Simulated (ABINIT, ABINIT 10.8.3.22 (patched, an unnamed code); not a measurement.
## Quasiparticle gap of RbH (Fm-3m) in ABINIT

Wanted: ground state, empty states, screening and self-energy for RbH (Fm-3m).

Program: ABINIT 10.8.3.22 (patched build). Level of theory: LDA and many-body steps on it, plane waves. Results are calculated unless marked as measured.

The database entry behind the starting cell differs from later determinations by our own check (0.1 to 0.3 % short, probably kX units), so it need not match the best structure at ambient conditions.

### Step 1. The structure

The structure is cubic, space group Fm-3m (No. 225). Conventional cell: a = 6.037 Å, b = 6.037 Å, c = 6.037 Å, α = 90.00°, β = 90.00°, γ = 90.00°. Nearest to Rb lie 6 H at 3.02 Å. H has 6 Rb at 3.02 Å nearest. Farther neighbours are not listed.

The cell and positions come from the Crystallography Open Database and are kept as given unless a step says otherwise.

### Step 2. Ground state

This step: ABINIT 10.8.3.22 (patched build); DFT, LDA, plane waves, norm-conserving pseudopotentials.

The ground-state density comes first.

Input file run.abi:

```
acell 3*1.0 Angstrom
rprim 
  -0.000000000000 3.018500000000 3.018500000000
  3.018500000000 -0.000000000000 3.018500000000
  3.018500000000 3.018500000000 0.000000000000
ntypat 2
znucl 37 1
natom 2
typat 1 2
xred 
  0.000000000000 0.000000000000 0.000000000000
  0.500000000000 0.500000000000 0.500000000000
pp_dirpath "pseudos"
pseudos "Rb.upf, H.upf"
ecut 31
ngkpt 6 6 6
nshiftk 1
shiftk 0 0 0
kptopt 1
chksymbreak 0
nband 10
occopt 1
tolvrs 1e-10
nstep 60
prtwf 0
optforces 0
optstress 0
indata_prefix "in"
outdata_prefix "out"
tmpdata_prefix "tmp"
```

Started as:

```bash
$ abinit run.abi > log
```

Numbers of over 12 decimals in the logs are rounded to 6 here.

The log of the run:

```text
.Version 10.8.3.22 of ABINIT. v10.8.2 released Aug 2026.

 Symmetries : space group Fm -3 m (#225); Bravais cF (face-center cubic)
================================================================================
 Values of the parameters that define the memory need of the present run
     intxc =       0    ionmov =       0      iscf =       7    lmnmax =       6
     lnmax =       6     mgfft =      45  mpssoang =       3    mqgrid =    3001
     natom =       2  nloc_mem =       1    nspden =       1   nspinor =       1
    nsppol =       1      nsym =      48    n1xccc =    2501    ntypat =       2
    occopt =       1   xclevel =       1
-    mband =          10        mffmem =           1         mkmem =          16
       mpw =        3076          nfft =       91125          nkpt =          16
================================================================================
  Rough estimation (10% accuracy) of disk space for files :
================================================================================

--------------------------------------------------------------------------------
------------- Echo of variables that govern the present computation ------------
--------------------------------------------------------------------------------
 -outvars: echo values of preprocessed input variables --------
            acell      1.8897261259E+00  1.8897261259E+00  1.8897261259E+00 Bohr

      chksymbreak           0
             ecut      3.10000000E+01 Hartree
-          fftalg         112

              ixc       -1012
              kpt      0.00000000E+00  0.00000000E+00  0.00000000E+00
                       1.66666667E-01  0.00000000E+00  0.00000000E+00
                       3.33333333E-01  0.00000000E+00  0.00000000E+00
                       5.00000000E-01  0.00000000E+00  0.00000000E+00
                       1.66666667E-01  1.66666667E-01  0.00000000E+00
                       3.33333333E-01  1.66666667E-01  0.00000000E+00
                       5.00000000E-01  1.66666667E-01  0.00000000E+00
                      -3.33333333E-01  1.66666667E-01  0.00000000E+00
                      -1.66666667E-01  1.66666667E-01  0.00000000E+00
   [... 5 further rows ...]
                      -3.33333333E-01  3.33333333E-01  1.66666667E-01
                      -3.33333333E-01  5.00000000E-01  1.66666667E-01
         kptrlatt        6    0    0      0    6    0      0    0    6
          kptrlen      4.84012186E+01
P           mkmem          16
            natom           2
            nband          10
            ngfft          45      45      45
             nkpt          16
            nstep          60
             nsym          48
           ntypat           2
              occ      2.000000  2.000000  2.000000  2.000000  2.000000  0.000000
                       0.000000  0.000000  0.000000  0.000000
        optforces           0
        optstress           0
            prtwf           0
            rprim     -0.0000000000E+00  3.0185000000E+00  3.0185000000E+00
[...]
spgroup         225

           tolvrs      1.00000000E-10

             xred      0.0000000000E+00  0.0000000000E+00  0.0000000000E+00
[...]
znucl       37.00000    1.00000

================================================================================

 chkinp: Checking input parameters for consistency.

================================================================================
== DATASET  1 ==================================================================
-   mpi_nproc: 1, omp_nthreads: -1 (-1 if OMP is not activated)

--- !DatasetInfo
iteration_state: {dtset: 1, }
dimensions: {natom: 2, nkpt: 16, mband: 10, nsppol: 1, nspinor: 1, nspden: 1, mpw: 3076, }
cutoff_energies: {ecut:  31.0, pawecutdg:  -1.0, }
electrons: {nelect:   1.00000000E+01, charge:   0.00000000E+00, occopt:   1.00000000E+00, tsmear:   1.00000000E-02, }

 Real(R)+Recip(G) space primitive vectors, cartesian coordinates (Bohr,Bohr^-1):
 R(1)=  0.0000000  5.7041383  5.7041383  G(1)= -0.0876557  0.0876557  0.0876557
 R(2)=  5.7041383  0.0000000  5.7041383  G(2)=  0.0876557 -0.0876557  0.0876557
 R(3)=  5.7041383  5.7041383  0.0000000  G(3)=  0.0876557  0.0876557 -0.0876557
 Unit cell volume ucvol=  3.7119331E+02 bohr^3
 Angles (23,13,12)=  6.00000000E+01  6.00000000E+01  6.00000000E+01 degrees

 getcut: wavevector=  0.0000  0.0000  0.0000  ngfft=  45  45  45
         ecut(hartree)=     31.000   => boxcut(ratio)=   2.17621

--- Pseudopotential description ------------------------------------------------
- Rb Generated using ONCVPSP code by D. R. Hamann
- 37.00000   9.00000  180309                  znucl, zion, pspdat
12 -1012 2 -1 2226                            pspcod,pspxc,lmax,lloc,mmax
     nproj     2     2     2
  pspatm : epsatm=   34.43095479
         --- l  ekb(1:nproj) -->
[...]
pspatm: atomic psp has been read  and splines computed

- H Generated using ONCVPSP code by D. R. Hamann
-  1.00000   1.00000  180309                  znucl, zion, pspdat
12 -1012 1 -1 1180                            pspcod,pspxc,lmax,lloc,mmax
     nproj     2     1     0
  pspatm : epsatm=    0.35439867
         --- l  ekb(1:nproj) -->
             0   -1.665338   -0.519510
             1   -0.275071
 pspatm: atomic psp has been read  and splines computed

   3.47853535E+02                                ecore*ucvol(ha*bohr**3)
--------------------------------------------------------------------------------

_setup2: Arith. and geom. avg. npw (full set) are    3060.986    3060.971

================================================================================

--- !BeginCycle
iteration_state: {dtset: 1, }
solver: {iscf: 7, nstep: 60, nline: 4, wfoptalg: 0, }
tolerances: {tolvrs: 1.00E-10, }

     iter   Etot(hartree)      deltaE(h)  residm     vres2
 ETOT  1  -27.669503584861    -2.767E+01 5.615E-02 1.836E+02
 ETOT  2  -27.695580894788    -2.608E-02 1.393E-03 1.113E+00
 ETOT  3  -27.695826677725    -2.458E-04 3.842E-04 3.076E-01
 ETOT  4  -27.695845128077    -1.845E-05 1.311E-04 5.161E-04
 ETOT  5  -27.695845149975    -2.190E-08 7.291E-05 8.949E-05
 ETOT  6  -27.695845156260    -6.285E-09 3.107E-05 1.949E-06
 ETOT  7  -27.695845156304    -4.331E-11 2.389E-05 2.950E-07
 ETOT  8  -27.695845156320    -1.672E-11 1.100E-05 2.323E-10
 ETOT  9  -27.695845156319     9.379E-13 8.053E-06 2.023E-12

 At SCF step    9       vres2   =  2.02E-12 < tolvrs=  1.00E-10 =>converged.

--- !ResultsGS
iteration_state: {dtset: 1, }
comment   : Summary of ground state results
lattice_vectors:
- [ -0.0000000,   5.7041383,   5.7041383, ]
- [  5.7041383,  -0.0000000,   5.7041383, ]
- [  5.7041383,   5.7041383,   0.0000000, ]
lattice_lengths: [   8.06687,    8.06687,    8.06687, ]
lattice_angles: [ 60.000,  60.000,  60.000, ] # degrees, (23, 13, 12)
lattice_volume:   3.7119331E+02
convergence: {deltae:  9.379E-13, res2:  2.023E-12, residm:  8.053E-06, diffor:  0.000E+00, }
etotal    :  -2.76958452E+01
entropy   :   0.00000000E+00
fermie    :  -2.02276083E-02
cartesian_stress_tensor: null
pressure_GPa: null
xred      :
- [  0.0000E+00,   0.0000E+00,   0.0000E+00, Rb]
- [  5.0000E-01,   5.0000E-01,   5.0000E-01,  H]
cartesian_forces: null
force_length_stats: {min: null, max: null, mean: null, }

 Integrated electronic density in atomic spheres:
 ------------------------------------------------
 Atom  Sphere_radius  Integrated_density
    1        2.00000          6.01092722
    2        2.00000          1.08745979
================================================================================

 ----iterations are completed or convergence reached----

 Mean square residual over all n,k,spin=   54.135E-09; max=  80.528E-07
 reduced coordinates (array xred) for    2 atoms
       0.000000000000      0.000000000000      0.000000000000
       0.500000000000      0.500000000000      0.500000000000
 rms dE/dt=  0.0000E+00; max dE/dt=  0.0000E+00; dE/dt below (all hartree)
    1       0.000000000000      0.000000000000      0.000000000000
    2       0.000000000000      0.000000000000      0.000000000000

 cartesian coordinates (angstrom) at end:
    1      0.000000     0.000000     0.000000
    2      3.018500     3.018500     3.018500
 length scales=  1.889726125908  1.889726125908  1.889726125908 bohr
              =  1.000000000000  1.000000000000  1.000000000000 angstroms
 prteigrs : about to open file out_EIG
 Fermi (or HOMO) energy (hartree) =  -0.02023   Average Vxc (hartree)=  -0.27963
 Eigenvalues (hartree) for nkpt=  16  k points:
 kpt#   1, nband= 10, wtk=  0.00463, kpt=  0.0000  0.0000  0.0000 (reduced coord)
  -0.98069   -0.38849   -0.38849   -0.38849   -0.09378    0.22017    0.22210    0.22210
   0.22210    0.29067
 prteigrs : prtvol=0 or 1, do not print more k-points.

--- !EnergyTerms
iteration_state     : {dtset: 1, }
comment             : Components of total free energy in Hartree
kinetic             :  7.76179790734993E+00
hartree             :  5.18620484812776E+00
xc                  : -7.34362867565799E+00
Ewald energy        : -1.73371445621375E+01
psp_core            :  9.37122321212421E-01
local_psp           : -1.56243138633675E+01
non_local_psp       : -1.27588313184648E+00
total_energy        : -2.76958451563194E+01
total_energy_eV     : -7.53642339957489E+02
band_energy         : -4.41867222934658E+00

== END DATASET(S) ==============================================================
================================================================================

 -outvars: echo values of variables after computation  --------
           etotal     -2.7695845156E+01
            nband          10
             nkpt          16
          spgroup         225
 [... the other variables as echoed above ...]

 Calculation completed.
```

Wall time 19 s (1 MPI rank of Intel Xeon Platinum 8259CL at 2.50GHz (Skylake/Cascade Lake), shared host); peak memory 0.08 GiB.

This step gave:

```yaml
total_energy: -753.6423 eV
gap: 2.536 eV
k_of_the_valence_top: 0.5, 0, 0
k_of_the_conduction_bottom: 0.5, 0, 0
least_direct_gap: 2.536 eV
```

The gap is direct, at (0.500, 0.000, 0.000).

(Continued in part 2 of 3.)

[Paths, hosts, dates, memory and timing lines, banners, echoed tables and standing remarks are left out of the program output.]

[Logs are printed without paths, hosts, clocks, repeated set-up lines and the standing remarks that a program may print on its own settings, such as how far it seeks lower states.]

[Runs of the session that timed out or met a known fault of the program may be left out.]

[Hosts, paths, dates, database ids (printed as entryN), source tags and the programs' standing remarks are cut or masked in the printed files.]

[G0W0 gaps are taken among the corrected bands and points alone; a level outside them can change the order at an edge.]

[Where the unnamed code stands beside ABINIT at settings called matched, ABINIT's density can come from a denser mesh and the files from another edition; pairs whose starting gaps differed by over 0.03 eV were left out, so agreement reads better than it is.]
